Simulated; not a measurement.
**Charge state +1 of P_Ga in GaP (F-43m)**

How does the lattice of GaP (F-43m) respond to P_Ga at charge +1, and which states lie at the filling edge? The model is a cell of 250 host atoms with 1 Ga taken out and 1 P put in.

Method: plane-wave PAW DFT, PBEsol; relaxation and single points of a defect supercell at fixed charge in a uniform background.

This is a report of a sequence of runs, with most program output left out.

### Step 1. Set-up

The cell holds 250 atoms: 124 Ga and 126 P. Its edges and angles: a = 19.229 Å, b = 19.229 Å, c = 19.229 Å, α = 60.0°, β = 60.0°, γ = 60.0°. It derives from GaP (space group F-43m). Nearest the centre at fractional (0.400, 0.400, 0.600): P127 at 0.00 Å, P76 at 2.36 Å, P68 at 2.36 Å, P116 at 2.36 Å, P66 at 2.36 Å, Ga125 at 3.85 Å, Ga175 at 3.85 Å, Ga135 at 3.85 Å. The cell carries charge +1.

Known beforehand: the electronic dielectric constant, 10.63, and the static one, 12.62, computed on the host (DFPT, PBEsol).

The cell's shortest repeat is 19.2 Å.

The total moment is held at 1 μB.

### Step 2. Geometry, PBEsol

Each atom starts 0.04 Å or so off its site in a random direction: a symmetric start keeps its symmetry, and would miss off-centre moves and Jahn–Teller distortions. Forces are taken at the zone centre alone. The cell holds 1 electron fewer than the neutral one, with a uniform background that keeps it neutral on the whole. The electron count is odd, so at least one spin is unpaired; this run locks the moment at 1 μB.

qp1_M1.relax/input.yaml

```yaml
crystal:
  lattice:
    - [0.0, 2.71944326, 2.71944326]
    - [2.71944326, 0.0, 2.71944326]
    - [2.71944326, 2.71944326, 0.0]
  atoms:
    - { symbol: Ga, position: [0.0, 0.0, 0.0] }
    - { symbol: P, position: [0.75, 0.75, 0.75] }
  supercell: [5, 5, 5]
  defects: [{ substitution: { at: 126, symbol: P } }]
total_charge: 1
basis:
  ecutwfc: 420
  xc_grid: 2
hamiltonian:
  xc: pbesol
  pseudopotentials: { kind: paw, paw: { folder: soft_1 }, xc_functional: pbe }
kpoints:
  mp_grid: { grid: [1, 1, 1] }
magnetization:
  spin_polarized: true
  initial_magnetization: 1
  spin_locking: { lock_magnetization: hard }
scf:
  occupations: { method: fixed }
  max_iter: 100
output:
  forces: true
  charged_corrections:
    epsilon: 10.63
    static_epsilon: 12.62
    defect_position: [0.4, 0.4, 0.6]
relax:
  f_tol: 0.02
  max_steps: 60
  random_displacement: { amplitude: 0.04, seed: 412 }
checkpoint:
  write: "../qp1_M1.relax.run"
  compress: false
  write_wavefunctions: true
  write_every: 100000
```

Started as:

```console
$ dft run input.yaml --threads 32 --pin off --max-ram 84787MiB --backend cuda --events-out ev --progress --plain --runs-dir out --max-vram 78GiB
```

It took 18 s on 1 × NVIDIA GB200 with 32 threads of Arm Neoverse V2, shared host; peak memory 8 GiB; 68 s of CPU time.

The steps of the relaxation:

| step | energy less that of the first step (eV) | largest force component (eV/Å) |
| --- | --- | --- |
| 1 | 0.0000 | 0.9959 |
| 2 | -2.1192 | 0.3247 |
| 3 | -2.4339 | 0.0316 |
| 4 | -2.4352 | 0.0094 |

The atoms that moved most (Å, from the sites as typed, ahead of the random displacement, the mean shift of all atoms taken out):

| atom | dx | dy | dz | length |
| --- | --- | --- | --- | --- |
| P68 | -0.023 | -0.022 | 0.022 | 0.039 |
| P66 | 0.022 | 0.022 | 0.020 | 0.037 |
| P116 | 0.021 | -0.020 | -0.022 | 0.036 |
| P76 | -0.019 | 0.021 | -0.021 | 0.035 |
| Ga119 | -0.033 | 0.005 | -0.005 | 0.034 |
| Ga87 | 0.007 | -0.006 | -0.032 | 0.034 |
| Ga167 | -0.006 | 0.006 | -0.032 | 0.033 |
| Ga77 | 0.032 | -0.006 | -0.006 | 0.033 |

The largest force component ends at 0.0094 eV/Å, within the tolerance of 0.02 eV/Å. The energy fell by 2.44 eV, counted from the randomly displaced start.

Neighbours of P127 at the end:

| atom | distance (Å) |
| --- | --- |
| P68 | 2.316 |
| P66 | 2.318 |
| P116 | 2.319 |
| P76 | 2.320 |
| Ga125 | 3.852 |
| Ga79 | 3.852 |
| Ga129 | 3.853 |
| Ga175 | 3.853 |
| Ga119 | 3.853 |
| Ga135 | 3.853 |
| Ga117 | 3.854 |
| Ga177 | 3.854 |
| Ga167 | 3.854 |
| Ga77 | 3.854 |
| Ga137 | 3.855 |
| Ga87 | 3.855 |

### Step 3. Single point on the relaxed structure

qp1_M1.gamma/input.yaml

```yaml
crystal:
  checkpoint: "../qp1_M1.relax.run"
  host: checkpoint
total_charge: 1
basis:
  ecutwfc: 420
  xc_grid: 2
hamiltonian:
  xc: pbesol
  pseudopotentials: { kind: paw, paw: { folder: soft_1 }, xc_functional: pbe }
kpoints:
  mp_grid: { grid: [1, 1, 1] }
magnetization:
  spin_polarized: true
  initial_magnetization: 1
  spin_locking: { lock_magnetization: hard }
scf:
  occupations: { method: fixed }
  max_iter: 100
output:
  forces: true
  charged_corrections:
    epsilon: 10.63
    static_epsilon: 12.62
    defect_position: [0.4, 0.4, 0.6]
  eigenvalues: true
checkpoint:
  read: "../qp1_M1.relax.run"
  write: "../qp1_M1.gamma.run"
  compress: false
  write_wavefunctions: false
  write_every: 100000
```

It took 5 s on 1 × NVIDIA GB200 with 32 threads; peak memory 4.7 GiB; 17 s of CPU time.

The largest moments in the atoms' spheres: P127 0.11, P76 0.06, P116 0.06, P66 0.06, P68 0.06, P56 0.01 μB.

### Step 4. Levels and charges at this geometry

The energy is taken again at one point at (¼, ¼, ¼), on the same structure. This run also reports how far each state near the gap is spread, and the spin density at the nuclei.

The sampling is now one point at (¼, ¼, ¼).

qp1_M1.quarter/input.yaml, as its differences from qp1_M1.gamma/input.yaml of step 3:

```diff
@@ -11,3 +11,3 @@
 kpoints:
-  mp_grid: { grid: [1, 1, 1] }
+  mp_grid: { grid: [1, 1, 1], shift: [0.25, 0.25, 0.25] }
 magnetization:
@@ -26,5 +26,7 @@
   eigenvalues: true
+  eigenstates: { localisation: true }
+  efg: {}
 checkpoint:
   read: "../qp1_M1.relax.run"
-  write: "../qp1_M1.gamma.run"
+  write: "../qp1_M1.quarter.run"
   compress: false
```

Run time: 32 s. Hardware: 1 × NVIDIA GB200 with 32 threads; peak memory 7.2 GiB; 10 min of CPU time.

Under PBEsol at one point at (¼, ¼, ¼) the largest force component on this structure is 0.13 eV/Å, so it isn't at rest in these settings.

States next to the filling edge at the first k-point, on the run's own zero (eigenstates.tsv). The participation number counts the atoms that a state is spread over, of 250; bands count from 0.

| spin | band | energy (eV) | occupation | participation | largest share on | share |
| --- | --- | --- | --- | --- | --- | --- |
| down | 1114 | 6.642 | 1.00 | 176.2 | P72 | 0.01 |
| down | 1115 | 6.670 | 1.00 | 174.8 | P242 | 0.01 |
| down | 1116 | 6.741 | 1.00 | 193.1 | P246 | 0.01 |
| down | 1117 | 6.741 | 1.00 | 192.9 | P190 | 0.01 |
| down | 1118 | 7.019 | 1.00 | 189.2 | P232 | 0.01 |
| down | 1119 | 7.019 | 1.00 | 189.1 | P192 | 0.01 |
| down | 1120 | 7.957 | 0.00 | 16.2 | P127 | 0.12 |
| down | 1121 | 8.465 | 0.00 | 41.1 | P127 | 0.11 |
| down | 1122 | 8.473 | 0.00 | 47.6 | P127 | 0.10 |
| down | 1123 | 8.474 | 0.00 | 48.2 | P127 | 0.10 |
| down | 1124 | 8.647 | 0.00 | 221.9 | P68 | 0.01 |
| up | 1115 | 6.668 | 1.00 | 172.8 | P242 | 0.01 |
| up | 1116 | 6.739 | 1.00 | 192.0 | P246 | 0.01 |
| up | 1117 | 6.739 | 1.00 | 191.7 | P190 | 0.01 |
| up | 1118 | 7.017 | 1.00 | 188.5 | P232 | 0.01 |
| up | 1119 | 7.017 | 1.00 | 188.4 | P192 | 0.01 |
| up | 1120 | 7.791 | 1.00 | 15.0 | P127 | 0.12 |
| up | 1121 | 8.409 | 0.00 | 29.4 | P127 | 0.14 |
| up | 1122 | 8.421 | 0.00 | 33.6 | P127 | 0.13 |
| up | 1123 | 8.422 | 0.00 | 33.9 | P127 | 0.13 |
| up | 1124 | 8.639 | 0.00 | 220.3 | P68 | 0.01 |
| up | 1125 | 8.639 | 0.00 | 220.6 | P76 | 0.01 |

Under PBEsol at one point at (¼, ¼, ¼), the highest filled state is spin up, spread over 15 of 250 atoms, and the lowest empty one, 0.17 eV above it, is spin down, spread over 16 of 250 atoms.

The largest moments in the atoms' spheres: P127 0.11, P76 0.07, P116 0.07, P68 0.07, P66 0.05, P156 0.01 μB.

Contact couplings A = (2/3) μ0 ge μB gN μN ρs / (2S h), for each element's most abundant magnetic isotope:

| atom | isotope | distance from the centre (Å) | contact spin density (e/Å³) | A (MHz) |
| --- | --- | --- | --- | --- |
| P127 | 31P | 0.00 | 11.0 | 2958.3 |
| P76 | 31P | 2.32 | 0.900 | 241.7 |
| P116 | 31P | 2.32 | 0.893 | 239.7 |
| P68 | 31P | 2.32 | 0.871 | 233.8 |
| P66 | 31P | 2.32 | 0.491 | 131.9 |
| Ga47 | 69Ga | 7.69 | 0.425 | 67.7 |
| Ga207 | 69Ga | 7.69 | 0.424 | 67.6 |
| Ga143 | 69Ga | 7.69 | 0.420 | 67.0 |
| Ga223 | 69Ga | 7.69 | 0.419 | 66.7 |
| Ga101 | 69Ga | 7.69 | 0.418 | 66.7 |

From the caveats of place-levels on the PBEsol run of this state at one point at (¼, ¼, ¼), each cut to its opening words:

- charge +1 (1 μB): how wide its charge is, is not read beside other atoms or cores, and a band state would take no correction

### Step 5. Outcome

```json
{
 "charge": "+1",
 "total moment": "1.00 μB, locked in the input",
 "energy gained in the first finished relaxation of this state as set up": "2.44 eV, from the randomly displaced start",
 "largest displacement from the ideal sites": "0.04 Å",
 "neighbours of P127": "P 2.32, P 2.32, P 2.32, P 2.32, Ga 3.85, Ga 3.85, Ga 3.85, Ga 3.85, Ga 3.85, Ga 3.85, Ga 3.85, Ga 3.85, Ga 3.85, Ga 3.85 Å",
 "correction by place-levels, image charge and alignment (PBEsol)": "0.09 eV",
 "move of P127 off its site": "0.00 Å",
 "largest moment in an atom's sphere": "0.11 μB on P127, 0.0 Å from the centre",
 "highest filled state at the first k-point": "spin up, spread over 15 of 250 atoms",
 "lowest empty state at the first k-point": "0.17 eV above it, spin down, spread over 16 of 250 atoms",
 "largest contact hyperfine coupling": "2958 MHz (31P, P127)"
}
```

What this shows: At charge +1 the cell relaxes by 2.44 eV from its start (a figure that depends in part on that start) in its first finished relaxation; after the last one (PBEsol) atoms stand up to 0.04 Å from the ideal sites; at the first k-point the highest filled state is spread over 15 of 250 atoms and the lowest empty one lies 0.17 eV above it. place-levels (PBEsol) holds charge +1 at 1 μB, and puts (+2/+1) at 0.48 eV above the valence top, with a gap of 1.45 eV. The energy fell by 2.435 eV from the randomly displaced start; against the sites as typed, P68 ends farthest off, by 0.04 Å, once the mean shift is taken out. Keep in mind: one k-point off the zone centre stands for the whole zone; PBEsol makes the gap too small and tends to spread out bound carriers; force components of up to 0.13 eV/Å remain in a run at the final settings.

[Logs are printed without paths, hosts, clocks, repeated set-up lines and the standing remarks that a program may print on its own settings, such as how far it seeks lower states.]

[Hosts, paths, dates, database ids (printed as entryN), source tags and the programs' standing remarks are cut or masked in the printed files.]

[A defect's name tells the site on which it was built; relaxed atoms can leave that site.]

[For some hosts the program warned that the k-mesh of the response run may be too coarse for force constants and the static dielectric constant; such warnings are not shown here.]
